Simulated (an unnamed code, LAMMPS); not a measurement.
# Molecular dynamics of a frame of liquid 67SiO2-18Na2O-15SrO (mol %) from 3300 K, run at 300 K (111 atoms)

Wanted: a short trajectory of a frame of liquid 67SiO2-18Na2O-15SrO (mol %) from 3300 K, run at 300 K (111 atoms) with its pair distributions.

Method: Kohn-Sham DFT, PBE, PAW (set soft_2), plane waves, in the unnamed code.

## Step 1: Starting point

The cell holds 111 atoms: 26 Si, 14 Na, 6 Sr and 65 O. Its edges and angles: a = 11.680 Å, b = 11.680 Å, c = 11.680 Å, α = 90.0°, β = 90.0°, γ = 90.0°. 111 atoms (26 Si, 14 Na, 6 Sr, 65 O) placed at random at 2.73 g/cm³, melted at 4000 K for 10 ps at fixed volume with the Morse and Coulomb pair potential with partial charges (Pedone, Malavasi, Menziani, Cormack and Segre, J. Phys. Chem. B 110, 11780 (2006)). Snapshot at the end of a hold of 10 ps at 3300 K and fixed volume.

What the set-up can't give: The starting topology of bonds comes from the classical model, and needn't be the one that DFT or experiment would give. The cell was made at 3300 K but the dynamics is set to 300 K: the trajectory isn't one at 3300 K. The Brillouin zone is sampled at Γ only, in a cell whose shortest periodic width is 12 Å.

## Step 2: How the cell was made

A classical potential makes the cell.

This step: classical MD, Morse and Coulomb pair potential with partial charges (Pedone, Malavasi, Menziani, Cormack and Segre, J. Phys. Chem. B 110, 11780 (2006)) (LAMMPS 22 Jul 2025 - Update 4).

Contents of in.lmp:

```
# melt-quench of Si26Na14Sr6O65
units metal
atom_style charge
boundary p p p
region box block 0 11.6800 0 11.6800 0 11.6800
create_box 4 box
mass 1 28.0850   # Si
mass 2 22.9898   # Na
mass 3 87.6200   # Sr
mass 4 15.9990   # O
create_atoms 1 random 26 639355 NULL overlap 1.5 maxtry 2000
create_atoms 2 random 14 639362 NULL overlap 1.5 maxtry 2000
create_atoms 3 random 6 639369 NULL overlap 1.5 maxtry 2000
create_atoms 4 random 65 639376 NULL overlap 1.5 maxtry 2000
pair_style hybrid/overlay pedone 5.5 coul/long 8.0
pair_coeff * * coul/long
pair_coeff 1 4 pedone 0.340554 2.006700 2.100000 1   # Si-O
pair_coeff 2 4 pedone 0.023363 1.763867 3.006315 5   # Na-O
pair_coeff 3 4 pedone 0.019623 1.886000 3.328330 3   # Sr-O
pair_coeff 4 4 pedone 0.042395 1.379316 3.618701 22   # O-O
set type 1 charge 2.4
set type 2 charge 0.6
set type 3 charge 1.2
set type 4 charge -1.2
kspace_style pppm 1.0e-4
neigh_modify delay 0 every 1 check yes
thermo_style custom step time temp pe press density
thermo_modify norm yes
timestep 0.002
thermo 100
min_style cg
minimize 1e-4 1e-4 200 2000
reset_timestep 0
velocity all create 4000 639356 mom yes dist gaussian
# [... 14 lines left out ...]
compute msd all msd com yes
thermo 1250
fix md all nvt temp 3300 3300 0.2
run 5000 post no
print "== T3300: mean square displacement over the hold $(c_msd[4]:%.2f) A^2"
unfix md
uncompute msd
write_dump all custom T3300.dump id type xs ys zs modify sort id
```

On the command line:

```
$ lmp -in in.lmp -log none -nocite
```

Numbers of over 12 decimals in the logs are rounded to 6 here.

The log of the run:

```text
LAMMPS (22 Jul 2025 - Update 4)
Created orthogonal box = (0 0 0) to (11.68 11.68 11.68)
Created 26 atoms
Created 14 atoms
Created 6 atoms
Created 65 atoms
PPPM initialization ...
  G vector (1/distance) = 0.37590574
  grid = 12 12 12
  estimated relative force accuracy = 7.1905058e-05
   Step          Time           Temp          PotEng         Press         Density
         0   0              0             -2.6815905      584789.84      2.7279982
        86   0.172          0             -13.748343     -9865.8236      2.7279982
86 steps with 111 atoms
Minimization stats:
  Stopping criterion = energy tolerance
[... 18 lines left out ...]
5000 steps with 111 atoms
   Step          Time           Temp          PotEng         Press         Density
[... 5 lines left out ...]
5000 steps with 111 atoms
   Step          Time           Temp          PotEng         Press         Density
[... 2 lines left out ...]
     12500   25             3918.6552     -13.443028      39837.581      2.7279982
     13750   27.5           3330.8313     -13.376093      60162.438      2.7279982
     15000   30             3423.6952     -13.37374       42884.313      2.7279982
     16000   32             3398.6572     -13.46616       25260.832      2.7279982
5000 steps with 111 atoms
== T3300: mean square displacement over the hold 25.53 A^2
```

## Step 3: Single point at the start

The forces at the start show how far the geometry lies from a minimum of this functional.

Contents of input.yaml:

```yaml
crystal:
  lattice:
    - [11.68, 0.0, 0.0]
    - [0.0, 11.68, 0.0]
    - [0.0, 0.0, 11.68]
  atoms:
    - { symbol: Si, position: [0.54571, 0.56387, 0.80983] }
    - { symbol: Si, position: [0.03753, 0.0457, 0.41366] }
    - { symbol: Si, position: [0.21678, 0.50579, 0.39735] }
    - { symbol: Si, position: [0.59387, 0.22334, 0.32963] }
    - { symbol: Si, position: [0.4585, 0.81622, 0.14662] }
    - { symbol: Si, position: [0.6843, 0.58009, 0.58954] }
    - { symbol: Si, position: [0.99035, 0.72908, 0.1056] }
    - { symbol: Si, position: [0.17867, 0.07606, 0.05218] }
    - { symbol: Si, position: [0.47938, 0.60664, 0.40924] }
    - { symbol: Si, position: [0.89564, 0.63408, 0.50429] }
    - { symbol: Si, position: [0.06769, 0.78758, 0.3562] }
    - { symbol: Si, position: [0.60213, 0.1013, 0.56487] }
    - { symbol: Si, position: [0.06672, 0.52327, 0.62532] }
    - { symbol: Si, position: [0.39054, 0.38943, 0.89384] }
    - { symbol: Si, position: [0.85679, 0.10347, 0.62717] }
    - { symbol: Si, position: [0.36825, 0.00494, 0.65904] }
    - { symbol: Si, position: [0.81339, 0.04879, 0.27995] }
    - { symbol: Si, position: [0.08415, 0.8759, 0.87864] }
    - { symbol: Si, position: [0.47556, 0.83367, 0.87947] }
    - { symbol: Si, position: [0.40498, 0.06524, 0.20037] }
    - { symbol: Si, position: [0.0083, 0.28194, 0.79782] }
    - { symbol: Si, position: [0.23229, 0.19707, 0.82326] }
    - { symbol: Si, position: [0.00886, 0.50349, 0.24228] }
    - { symbol: Si, position: [0.28329, 0.18035, 0.43446] }
    - { symbol: Si, position: [0.60298, 0.59797, 0.17429] }
    - { symbol: Si, position: [0.59717, 0.2073, 0.87209] }
    - { symbol: Na, position: [0.33646, 0.34488, 0.56755] }
    - { symbol: Na, position: [0.80902, 0.47389, 0.34977] }
    - { symbol: Na, position: [0.75756, 0.75678, 0.36903] }
    - { symbol: Na, position: [0.57164, 0.35102, 0.64212] }
    - { symbol: Na, position: [0.0744, 0.26661, 0.25898] }
    - { symbol: Na, position: [0.17215, 0.76374, 0.60869] }
    - { symbol: Na, position: [0.20516, 0.79327, 0.00997] }
    - { symbol: Na, position: [0.10182, 0.97515, 0.65602] }
    - { symbol: Na, position: [0.63239, 0.94763, 0.06644] }
    - { symbol: Na, position: [0.32964, 0.61641, 0.03419] }
    - { symbol: Na, position: [0.69959, 0.36616, 0.085] }
    - { symbol: Na, position: [0.81066, 0.4354, 0.82562] }
    - { symbol: Na, position: [0.50024, 0.89981, 0.40726] }
    - { symbol: Na, position: [0.14253, 0.50257, 0.848] }
    - { symbol: Sr, position: [0.85964, 0.25644, 0.06862] }
    - { symbol: Sr, position: [0.3516, 0.68359, 0.67337] }
    - { symbol: Sr, position: [0.74189, 0.69144, 0.97833] }
    - { symbol: Sr, position: [0.40124, 0.39319, 0.16348] }
    - { symbol: Sr, position: [0.74989, 0.79043, 0.71955] }
    - { symbol: Sr, position: [0.80322, 0.05493, 0.86108] }
    - { symbol: O, position: [0.1692, 0.11228, 0.42997] }
    - { symbol: O, position: [0.95655, 0.58356, 0.59014] }
    - { symbol: O, position: [0.05866, 0.77388, 0.22386] }
    - { symbol: O, position: [0.03494, 0.38889, 0.68837] }
    - { symbol: O, position: [0.4478, 0.28357, 0.94973] }
    - { symbol: O, position: [0.3486, 0.50402, 0.36759] }
    - { symbol: O, position: [0.23419, 0.15899, 0.94906] }
    - { symbol: O, position: [0.50978, 0.16594, 0.26113] }
    - { symbol: O, position: [0.84342, 0.61792, 0.84326] }
    - { symbol: O, position: [0.25825, 0.33862, 0.80199] }
    - { symbol: O, position: [0.54726, 0.63597, 0.31662] }
    - { symbol: O, position: [0.36739, 0.77114, 0.21171] }
    - { symbol: O, position: [0.14638, 0.48345, 0.25978] }
    - { symbol: O, position: [0.88116, 0.20134, 0.72834] }
    - { symbol: O, position: [0.70986, 0.25528, 0.91956] }
    - { symbol: O, position: [0.32824, 0.45366, 0.98463] }
    - { symbol: O, position: [0.02341, 0.76862, 0.97073] }
    - { symbol: O, position: [0.52325, 0.99928, 0.6034] }
    - { symbol: O, position: [0.09996, 0.98049, 0.97328] }
    - { symbol: O, position: [0.29311, 0.30916, 0.40336] }
    - { symbol: O, position: [0.4401, 0.46887, 0.76589] }
    - { symbol: O, position: [0.96584, 0.55024, 0.36809] }
    - { symbol: O, position: [0.42956, 0.71081, 0.4787] }
    - { symbol: O, position: [0.74092, 0.12898, 0.55096] }
    - { symbol: O, position: [0.29601, 0.93033, 0.57455] }
    - { symbol: O, position: [0.73771, 0.18911, 0.28422] }
    - { symbol: O, position: [0.77235, 0.66513, 0.53454] }
    - { symbol: O, position: [0.71836, 0.53952, 0.16097] }
    - { symbol: O, position: [0.13415, 0.6896, 0.4162] }
    - { symbol: O, position: [0.94222, 0.05467, 0.32494] }
    - { symbol: O, position: [0.82914, 0.03047, 0.15095] }
    - { symbol: O, position: [0.00446, 0.33691, 0.90776] }
    [... 27 atom lines left out ...]
    - { symbol: O, position: [0.34793, 0.07835, 0.34398] }
    - { symbol: O, position: [0.10604, 0.18989, 0.76821] }
    - { symbol: O, position: [0.41396, 0.87591, 0.76892] }
    - { symbol: O, position: [0.92656, 0.39344, 0.23123] }
    - { symbol: O, position: [0.15607, 0.49599, 0.52254] }
    - { symbol: O, position: [0.09676, 0.12854, 0.1438] }
kpoints:
  mp_grid: { grid: [1, 1, 1] }
hamiltonian:
  xc: pbe
scf:
  occupations: { method: gaussian, width: 0.05 }
output:
  forces: true
  stress: true
```

On the command line:

```
$ dft run input.yaml --threads 4 --pin off --max-ram 8192MiB --backend cpu --events-out ev --progress --plain --runs-dir out
```

The log of the run:

```text
Engine: dft, aarch64-unknown-linux-gnu
Pseudopotentials: kind: paw
Pseudopotential: Si, paw, valence charge 4, recommended cutoff 420 eV (normal), Si.paw
Pseudopotential: Na, paw, valence charge 9, recommended cutoff 420 eV (normal), Na.paw
Pseudopotential: Sr, paw, valence charge 10, recommended cutoff 420 eV (normal), Sr.paw
Pseudopotential: O, paw, valence charge 6, recommended cutoff 420 eV (normal), O.paw
[... 5 lines on functional and potentials left out ...]
Crystal: 111 atoms, lattice volume = 1593.414 Å³
Basis set: ecut = 420 eV, 31103 PW (Γ), exchange–correlation on 160×160×160 points (8 copies of the dense FFT grid, shifted against one another)
Bands: 451, of which v1, the nominal top of the filled ones, is band 340 counted from 1 (339 counted from 0)
Symmetry: 1 space group operations
Space group: P1 (ITA 1), of the structure as read, at distance tolerance 1.2e-4 Å
k-points: 1
[... 9 lines on functional and potentials left out ...]
Initial density: superposition of atomic densities (neutral atoms: chi_scale 0, normalization atom), corrected by the library's trained network
Initial wavefunctions: pseudopotential atomic-orbital guess
Functional: x = pbe(κ = 0.804, μ = 0.219515), c = pbe(β = 0.066725)
SCF iter   1: F=—  HF=-95555.707374 eV  |F-HF|=—  |Δ(HF+E_count)|=         —  Δρ=4.67e-3  dr2=5.89e-1  ethr=1.77e-3  ⟨swp⟩=10.0  Hψ=2257  notcnv=0  defer=77
preconditioner: auto → Resta (q_TF=auto, 2.367 Å⁻¹)  ε∞=3.0  [insulator: Δε(μ)=1.694 eV  Ē_g=16.550 eV  σ=0.050 eV  W_gap=1.00  n_scr=364 (ndim 8)  ℏωp=23.5 eV  f_vac=0.146  D(μ)=0.00/eV (n_scr^D=0)  ε∞_Penn≈3.0]
SCF iter   2: F=—  HF=-95555.637317 eV  |F-HF|=—  |Δ(HF+E_count)|=   7.01e-2  Δρ=3.59e-3  dr2=1.80e-1  ethr=8.66e-5  ⟨swp⟩=3.0  Hψ=730  notcnv=0  defer=104
SCF iter   3: F=—  HF=-95555.615542 eV  |F-HF|=—  |Δ(HF+E_count)|=   2.18e-2  Δρ=1.38e-3  dr2=6.21e-2  ethr=2.65e-5  ⟨swp⟩=3.0  Hψ=658  notcnv=0  defer=47
automatic band count: iteration 3 solves 394 bands in place of 451: the levels show a gap, and the empty bands left out lie too high to hold charge; the band table lists the bands solved (type scf.n_extra_bands for more)
SCF iter   4: F=—  HF=-95555.609624 eV  |F-HF|=—  |Δ(HF+E_count)|=   5.92e-3  Δρ=8.32e-4  dr2=1.72e-2  ethr=9.14e-6  ⟨swp⟩=2.0  Hψ=554  notcnv=0  defer=47
SCF iter   5: F=—  HF=-95555.607325 eV  |F-HF|=—  |Δ(HF+E_count)|=   2.30e-3  Δρ=2.26e-4  dr2=1.48e-3  ethr=2.53e-6  ⟨swp⟩=2.0  Hψ=654  notcnv=0  defer=47
SCF iter   6: F=—  HF=-95555.607746 eV  |F-HF|=—  |Δ(HF+E_count)|=   4.22e-4  Δρ=1.04e-4  dr2=2.05e-4  ethr=2.18e-7  ⟨swp⟩=2.0  Hψ=579  notcnv=0  defer=47
SCF iter   7: F=—  HF=-95555.607818 eV  |F-HF|=—  |Δ(HF+E_count)|=   7.17e-5  Δρ=4.66e-5  dr2=3.58e-5  ethr=3.01e-8  ⟨swp⟩=2.0  Hψ=658  notcnv=0  defer=47
SCF iter   8: F=—  HF=-95555.607965 eV  |F-HF|=—  |Δ(HF+E_count)|=   1.47e-4  Δρ=1.82e-5  dr2=5.69e-6  ethr=5.27e-9  ⟨swp⟩=2.0  Hψ=686  notcnv=0  defer=47
SCF iter   9: F=—  HF=-95555.607970 eV  |F-HF|=—  |Δ(HF+E_count)|=   4.60e-6  Δρ=1.09e-5  dr2=1.87e-6  ethr=8.37e-10  ⟨swp⟩=2.0  Hψ=658  notcnv=0  defer=47
SCF iter  10: F=—  HF=-95555.607970 eV  |F-HF|=—  |Δ(HF+E_count)|=   5.31e-7  Δρ=2.91e-6  dr2=1.52e-7  ethr=2.74e-10  ⟨swp⟩=2.0  Hψ=658  notcnv=0  defer=47
SCF iter  11: F=-95555.607970 eV  HF=-95555.607970 eV  |F-HF|=6.53e-9  |Δ(HF+E_count)|=   1.62e-7  Δρ=1.95e-6  dr2=5.61e-8  ethr=1.47e-11  ⟨swp⟩=4.0  Hψ=1276  notcnv=0
SCF 1 converged in 11 iterations: F = -95555.607970 eV  dr2 = 5.61e-8
  greatest PAW one-centre occupation: 1.001 electrons in one spin orbital (limit 2), on the Na atom at site 31 (counted from 0), in its partial waves of l = 1
SCF converged after 11 iterations
Free energy (F): -95555.607970 eV
Harris-Foulkes:  -95555.607970 eV  (|F-HF|=6.53e-9)
Internal energy: -95555.607970 eV  (E = F + TS)
E sigma→0 (E₀):  -95555.607970 eV
Fermi energy:    5.752909 eV
--- Per-component energies (eV) ---
  E_band       = -5315.008364
  E_kinetic    = 15913.549859
  E_local      = -55064.048776  (includes V_loc(G=0)·N_el)
  E_nonlocal   = 6600.684131
  E_hartree    = 19785.384804
  E_xc         = -7885.101497
  E_vxc        = -9098.443614  (∫ρ·V_xc dr)
  E_paw        = -43504.624431  (= ΣΔE_a)
  E_vpaw       = -3237.684564  (= ΣTr[D̂ρ^β])
  E_aug_tail   = 0.163183  (compensation charges beyond the density's cutoff)
  E_ewald      = -31401.615243
  E_smearing   = -0.000000  (= −TS)
  E_closure    = 0.000000  (closes the sum)
  Σ components = -95555.607970   (vs F -95555.607970, Δ=0.00e0)
--- Forces (eV/Å), atoms counted from 1 ---
  atom   1  Si     0.90015781    -6.08382349     0.36900748
  atom   2  Si     3.74879844    -0.33468536     3.93161508
  atom   3  Si    -2.72329329     0.57630776    -2.47843642
  atom   4  Si     7.84644654     5.37917506     5.82380423
  atom   5  Si     6.22001184     2.00554932    -4.19731963
  atom   6  Si    -3.73748175    -7.65238828    -2.25342917
  atom   7  Si    -1.70013328     2.23826290     0.38985459
  atom   8  Si    -3.91438578     1.17046838    -2.94208427
  atom   9  Si    -7.82536914    -4.74862800    12.68538203
  atom  10  Si     0.36568632     8.01191787   -16.30946387
  atom  11  Si    -2.32804480    -0.78998741     2.03660502
  atom  12  Si     5.24664666    -5.14836916    12.82855950
  atom  13  Si     3.58510337    -4.22757998     4.17405527
  atom  14  Si     0.41026012    -0.67585018    -7.49903264
[...]
atom 110  O      1.45399213    -1.44774042    -1.80739476
  atom 111  O     -1.18811558     1.10466460    -0.25317534
  max |Σ_I F_I| component: 9.47e-5 eV/Å
--- Stress (GPa, compression-positive) ---
       10.301165      -0.402695       3.775046
       -0.402692       3.869019      -0.623117
        3.775046      -0.623119       7.075345
  P = ⅓ Tr σ = 7.0818 GPa (70.818 kbar)
```

Run time: 17 s. Hardware: 4 threads of Arm Neoverse V2, shared host; peak memory 2.2 GiB; 66 s of CPU time.

In the SCF lines HF is the Harris–Foulkes energy and dr2 the Hartree energy of the density residual, in eV; the loop may stop once dr2 is under the threshold and the program's other checks hold. Hψ counts applications of the Hamiltonian.

Numbers from this run:

| Quantity | Value |
| --- | --- |
| free energy | -95555.6080 eV |
| free energy per atom | -860.8613 eV/atom |
| SCF cycles | 11 |
| pressure | 7.082 GPa |
| r.m.s. force component | 3.592 eV/Å |
| longest force | 18.69 eV/Å |
| Fermi energy | 5.753 eV |

The r.m.s. force component of 3.6 eV/Å and the pressure of 7.1 GPa set the starting point.

Length of the force by element:

| element | coordination | atoms | mean length of the force (eV/Å) | spread | least | most |
| --- | --- | --- | --- | --- | --- | --- |
| Na | all | 14 | 1.83 | 1.00 | 0.707 | 4.05 |
| O | all | 65 | 4.36 | 3.94 | 0.977 | 18.7 |
| Si | all | 26 | 7.49 | 4.36 | 1.06 | 18.2 |
| Sr | all | 6 | 2.22 | 1.09 | 1.41 | 4.49 |

(Part 1 of 3 ends here.)

[Logs are printed without paths, hosts, clocks, repeated set-up lines and the standing remarks that a program may print on its own settings, such as how far it seeks lower states.]

[Hosts, paths, dates, database ids (printed as entryN), source tags and the programs' standing remarks are cut or masked in the printed files.]
